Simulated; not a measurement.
# How the geometry moves the gap of BaTiO3 (P4mm)

How far does the choice of cell move the gap? The case is BaTiO3 (P4mm).

Main program and level: unnamed code; r2SCAN, HSE06 and G0W0, plane waves, PAW.

This is a report of a sequence of runs, with most program output left out.

The database entry behind the starting cell differs from later determinations by our own check (c/a about 0.6 % short), so it need not match the best structure at ambient conditions.

## 1. Set-up

The structure is tetragonal, space group P4mm (No. 99). The conventional cell has a = 4.000 Å, b = 4.000 Å, c = 4.018 Å, α = 90.00°, β = 90.00°, γ = 90.00°. Nearest to Ba lie 12 O at 2.79 to 2.88 Å. Ti has 6 O at 1.89 to 2.13 Å nearest. O has 2 Ti at 1.89 to 2.13 Å and 4 Ba at 2.83 Å nearest. O has 2 Ti at 2.00 Å and 4 Ba at 2.79 to 2.88 Å nearest. Farther neighbours and most contacts between anions are not listed.

The cell and positions come from the Crystallography Open Database and are kept as given unless a step says otherwise. Spin-orbit coupling is left out unless a step names it. The default PAW set here is soft_2. Its files were made with PBE.

## 2. r2SCAN bands at the given cell

Levels along a band path, at the cheap level, show where the edges lie and whether the meshes to come will hold them.

This step: DFT, r2SCAN, plane waves, PAW.

The input, input.yaml:

```yaml
crystal:
  lattice:
    - [3.9998, 0.0, 0.0]
    - [0.0, 3.9998, 0.0]
    - [0.0, 0.0, 4.018]
  atoms:
    - { symbol: Ba, position: [0.0, 0.0, 0.0] }
    - { symbol: Ti, position: [0.5, 0.5, 0.49] }
    - { symbol: O, position: [0.5, 0.5, 0.019] }
    - { symbol: O, position: [0.5, 0.0, 0.517] }
    - { symbol: O, position: [0.0, 0.5, 0.517] }
kpoints:
  mp_grid: { grid: [6, 6, 6] }
  band_path:
    path:
      - [[0.0, 0.0, 0.0], [0.0, 0.5, 0.0], [0.5, 0.5, 0.0], [0.0, 0.0, 0.0], [0.0, 0.0, 0.5], [0.0, 0.5, 0.5], [0.5, 0.5, 0.5], [0.0, 0.0, 0.5]]
      - [[0.0, 0.5, 0.0], [0.0, 0.5, 0.5]]
      - [[0.5, 0.5, 0.0], [0.5, 0.5, 0.5]]
    npoints: 10
hamiltonian:
  xc: r2scan
scf:
  occupations: { method: fermi_dirac, width: 0.02 }
  n_extra_bands: 5
output:
  eigenvalues: true
  forces: true
  stress: true
  write_density: true
  write_potential: true
  elf: true
  volumetric_format: npy
```

The run is started by

```console
dft run input.yaml --threads 3 --pin off --max-ram 64512MiB --backend cuda --events-out ev --progress --plain --runs-dir out --devices 1 --max-vram 24GiB  # rebuilt from the run's record
```

It took 4.7 s on 1 × NVIDIA H100 80GB HBM3 (shared by 3 runs) with 3 threads of AMD EPYC 7R13 (Zen 3), shared host; peak memory 1.1 GiB; 6.2 s of CPU time.

This step gave:

```
pressure             : -0.7816 GPa
filled bands         : 20
gap                  : 2.186 eV
valence top at       : A
conduction bottom at : Γ
least direct gap     : 2.442 eV
```

The gap is indirect, with the least direct gap 0.26 eV higher.

## 3. Relaxing cell and ions

A relaxation at this level of theory: leftover forces would pass straight into the levels.

input.yaml, the sections that differ from step 2:

```yaml
kpoints:
  mp_grid: { grid: [6, 6, 6] }
scf:
  occupations: { method: fermi_dirac, width: 0.02 }
relax:
  f_tol: 0.01
  max_steps: 60
  cell: {}
output:
  write_density: true
  write_potential: true
  elf: true
  volumetric_format: npy
# crystal, hamiltonian: as in step 2
```

Wall time 14 s (1 × NVIDIA H100 80GB HBM3 (shared by 3 runs) with 3 threads); peak memory 1.1 GiB.

The steps of the relaxation:

```
step  energy less that of the first step (eV)  largest force component (eV/Å)  pressure (GPa)  volume (Å³)
   1                                   0.0000                          0.3929           -0.78        64.28
   2                                  -0.0057                          0.1987           -0.14        64.11
   3                                  -0.0074                          0.2749            0.03        64.11
   4                                  -0.0114                          0.2779            0.28        64.15
   5                                  -0.0048                          0.6397            1.54        65.15
   6                                  -0.0205                          0.0177            0.16        64.75
   7                                  -0.0206                          0.0105           -0.11        64.97
   8                                  -0.0206                          0.0003            0.00        64.90
  9*                                  -0.0209                          0.0010            0.00        64.90
```

Relaxation steps marked * repeat the geometry before them on a plane-wave basis chosen anew for their cell, so energy and pressure can jump there. Relaxation step 5 was tried and not accepted.

The run keeps the 8 symmetry operations that it works with, so distortions that break them were not tested.

```csv
"conventional cell, symmetrised",before,after,change
a (Å),4.000,3.972,-0.7 %
b (Å),4.000,3.972,-0.7 %
c (Å),4.018,4.113,+2.4 %
volume (Å³/atom),12.86,12.98,+1.0 %
```

The atoms that moved most (Å, as changes of fractional coordinates times the final cell):

```
atom     dx     dy      dz  length
  O3  0.000  0.000   0.064   0.064
 Ti2  0.000  0.000  -0.052   0.052
 Ba1  0.000  0.000  -0.018   0.018
```

The relaxed structure:

```cif
data_structure
_symmetry_space_group_name_H-M 'P 1'
_symmetry_Int_Tables_number 1
_cell_length_a 3.9722
_cell_length_b 3.9722
_cell_length_c 4.1130
_cell_angle_alpha 90.000
_cell_angle_beta 90.000
_cell_angle_gamma 90.000
_cell_volume 64.90
loop_
_atom_site_label
_atom_site_type_symbol
_atom_site_fract_x
_atom_site_fract_y
_atom_site_fract_z
_atom_site_occupancy
Ba1 Ba 0.00000 0.00000 0.99557 1
Ti2 Ti 0.50000 0.50000 0.47746 1
O3 O 0.50000 0.50000 0.03462 1
O4 O 0.50000 0.00000 0.51767 1
O5 O 0.00000 0.50000 0.51767 1
```

## 4. r2SCAN at the relaxed cell

The input, input.yaml:

```yaml
crystal:
  lattice:
    - [3.9721808268, 0.0, 0.0]
    - [0.0, 3.9721808268, 0.0]
    - [0.0, 0.0, 4.1130192054]
  atoms:
    - { symbol: Ba, position: [0.0, 0.0, -0.0044314849] }
    - { symbol: Ti, position: [0.5, 0.5, 0.4774641821] }
    - { symbol: O, position: [0.5, 0.5, 0.0346197615] }
    - { symbol: O, position: [0.5, 0.0, 0.5176737706] }
    - { symbol: O, position: [0.0, 0.5, 0.5176737706] }
kpoints:
  mp_grid: { grid: [6, 6, 6] }
  band_path:
    path:
      - [[0.0, 0.0, 0.0], [0.0, 0.5, 0.0], [0.5, 0.5, 0.0], [0.0, 0.0, 0.0], [0.0, 0.0, 0.5], [0.0, 0.5, 0.5], [0.5, 0.5, 0.5], [0.0, 0.0, 0.5]]
      - [[0.0, 0.5, 0.0], [0.0, 0.5, 0.5]]
      - [[0.5, 0.5, 0.0], [0.5, 0.5, 0.5]]
    npoints: 10
hamiltonian:
  xc: r2scan
scf:
  occupations: { method: fermi_dirac, width: 0.02 }
  n_extra_bands: 5
output:
  eigenvalues: true
  forces: true
  stress: true
  write_density: true
  write_potential: true
  elf: true
  volumetric_format: npy
```

The job ended after 5.1 s (1 × NVIDIA H100 80GB HBM3 (shared by 3 runs) with 3 threads; peak memory 1.1 GiB).

This step gave:

| Property | Result |
| --- | --- |
| pressure | -0.003480 GPa |
| gap | 2.229 eV |
| valence top at | A |
| conduction bottom at | Γ |
| least direct gap | 2.702 eV |

The gap is indirect, with the least direct gap 0.47 eV higher.

## 5. HSE06 at the relaxed cell

HSE06 mixes in a quarter of exact exchange at short range. Exchange couples all pairs of k points, which makes a full band path dear, so levels are read on the mesh and at chosen points.

This step: DFT, HSE06, plane waves, PAW.

The input, input.yaml:

```yaml
crystal:
  lattice:
    - [3.9721808268, 0.0, 0.0]
    - [0.0, 3.9721808268, 0.0]
    - [0.0, 0.0, 4.1130192054]
  atoms:
    - { symbol: Ba, position: [0.0, 0.0, -0.0044314849] }
    - { symbol: Ti, position: [0.5, 0.5, 0.4774641821] }
    - { symbol: O, position: [0.5, 0.5, 0.0346197615] }
    - { symbol: O, position: [0.5, 0.0, 0.5176737706] }
    - { symbol: O, position: [0.0, 0.5, 0.5176737706] }
kpoints:
  mp_grid: { grid: [4, 4, 4] }
  band_path:
    path:
      - [0.0, 0.0, 0.0]
      - [0.0, 0.5, 0.0]
      - [0.5, 0.5, 0.0]
      - [0.0, 0.0, 0.5]
      - [0.0, 0.5, 0.5]
      - [0.5, 0.5, 0.5]
    npoints: 1
hamiltonian:
  xc: hse06
scf:
  occupations: { method: fixed }
  n_extra_bands: 5
output:
  eigenvalues: true
```

It took 16 s on 1 × NVIDIA H100 80GB HBM3 (shared by 3 runs) with 3 threads; peak memory 1.2 GiB; 23 s of CPU time.

Numbers from this step:

- gap: 3.310 eV
- valence top at: A
- conduction bottom at: Γ
- least direct gap: 3.770 eV

The gap stands +1.08 eV against r2SCAN.

## 6. G0W0 at the relaxed cell

G0W0 replaces the xc potential by the self-energy, built once from these orbitals. Only a window of levels is corrected, while the sums run over the empty bands that the input names.

This step: G0W0 on r2SCAN, plane waves, PAW.

Changes to input.yaml since step 5:

```diff
@@ -13,17 +13,11 @@
   mp_grid: { grid: [4, 4, 4] }
-  band_path:
-    path:
-      - [0.0, 0.0, 0.0]
-      - [0.0, 0.5, 0.0]
-      - [0.5, 0.5, 0.0]
-      - [0.0, 0.0, 0.5]
-      - [0.0, 0.5, 0.5]
-      - [0.5, 0.5, 0.5]
-    npoints: 1
 hamiltonian:
-  xc: hse06
+  xc: r2scan
 scf:
   occupations: { method: fixed }
-  n_extra_bands: 5
-output:
-  eigenvalues: true
+gw:
+  n_empty_bands: 238
+  ecut_chi: 138
+  qp_bands: [v2, c2]
+  qp_kpoints: band_edges
+  screening: { model: contour_deformation }
```

Run time: 11 s. Hardware: 1 × NVIDIA H100 80GB HBM3 (shared by 3 runs) with 3 threads; peak memory 1.5 GiB.

Numbers from this step:

- bands summed: 258
- RPA ε∞ on this mesh (eigenvalues): 4.760, 5.382, 5.382
- plane waves in the screening matrix: 251
- G0W0 gap on the mesh: 3.351 eV
- k of the valence top: -0.5, -0.5, -0.5
- k of the conduction bottom: 0, 0, 0
- starting gap on the mesh: 2.226 eV
- least direct G0W0 gap on the computed points: 3.850 eV

The gap on the mesh goes from 2.23 eV to 3.35 eV, a correction of +1.12 eV. Between the two edge states, bare exchange in place of the xc potential would open the gap by 12.23 eV, and correlation takes back 11.10 eV.

## 7. G0W0 at the given cell

The input, input.yaml:

```yaml
crystal:
  lattice:
    - [3.9998, 0.0, 0.0]
    - [0.0, 3.9998, 0.0]
    - [0.0, 0.0, 4.018]
  atoms:
    - { symbol: Ba, position: [0.0, 0.0, 0.0] }
    - { symbol: Ti, position: [0.5, 0.5, 0.49] }
    - { symbol: O, position: [0.5, 0.5, 0.019] }
    - { symbol: O, position: [0.5, 0.0, 0.517] }
    - { symbol: O, position: [0.0, 0.5, 0.517] }
kpoints:
  mp_grid: { grid: [4, 4, 4] }
hamiltonian:
  xc: r2scan
scf:
  occupations: { method: fixed }
gw:
  n_empty_bands: 236
  ecut_chi: 138
  qp_bands: [v2, c2]
  qp_kpoints: band_edges
  screening: { model: contour_deformation }
```

Wall time 9.8 s (1 × NVIDIA H100 80GB HBM3 (shared by 3 runs) with 3 threads); peak memory 1.5 GiB; 15 s of CPU time.

This step gave:

* bands summed: 256
* RPA ε∞ on this mesh (eigenvalues): 5.455, 5.724, 5.724
* plane waves in the screening matrix: 251
* G0W0 gap on the mesh: 3.205 eV
* k of the valence top: -0.5, -0.5, -0.5
* k of the conduction bottom: 0, 0, 0
* starting gap on the mesh: 2.177 eV
* least direct G0W0 gap on the computed points: 3.481 eV

The gap on the mesh goes from 2.18 eV to 3.20 eV, a correction of +1.03 eV. Between the two edge states, bare exchange in place of the xc potential would open the gap by 12.18 eV, and correlation takes back 11.16 eV.

## 8. Together

G0W0 rows are gaps on the mesh, lowered by the amount that the mesh misses the start's edges, a rough step that assumes the same correction there.

```csv
level,given cell (eV),relaxed cell (eV),change (eV)
r2SCAN,2.19,2.23,+0.04
HSE06,-,3.31,-
G0W0@r2SCAN,3.20,3.35,+0.15
```

## 9. Summary of results

```json
{"volume change": "+1.0 %", "r2SCAN, given cell": "2.19 eV", "r2SCAN, relaxed cell": "2.23 eV", "HSE06, relaxed cell": "3.31 eV", "G0W0@r2SCAN, relaxed cell": "3.35 eV", "G0W0@r2SCAN, given cell": "3.20 eV", "known limits": "not at the basis limit; no spin-orbit coupling; coarse k mesh"}
```

Relaxation changes the volume by +1.0 % and the gap by +0.04 eV (r2SCAN) and +0.15 eV (G0W0@r2SCAN). Bands and cutoff are finite, so the gap is not at the basis limit. The miss can reach some tenths of an eV and take either sign; the mesh is an error of its own. The 4×4×4 mesh is coarse for this cell (its supercell is 16 Å along the shortest edge). The RPA ε∞ on it, from the r2SCAN start, is 5.45 and 5.72; such meshes misread the long-range screening, most where the gap is narrow. The many-body steps are scalar-relativistic: spin-orbit coupling is not in them.

[Paths, hosts, dates, memory and timing lines, banners, echoed tables and standing remarks are left out of the program output.]

[Logs are printed without paths, hosts, clocks, repeated set-up lines and the standing remarks that a program may print on its own settings, such as how far it seeks lower states.]

[Runs of the session that timed out or met a known fault of the program may be left out.]

[Cells called generated may have been cut or substituted from an entry of the Crystallography Open Database or the Materials Project.]

[Hosts, paths, dates, database ids (printed as entryN), source tags and the programs' standing remarks are cut or masked in the printed files.]
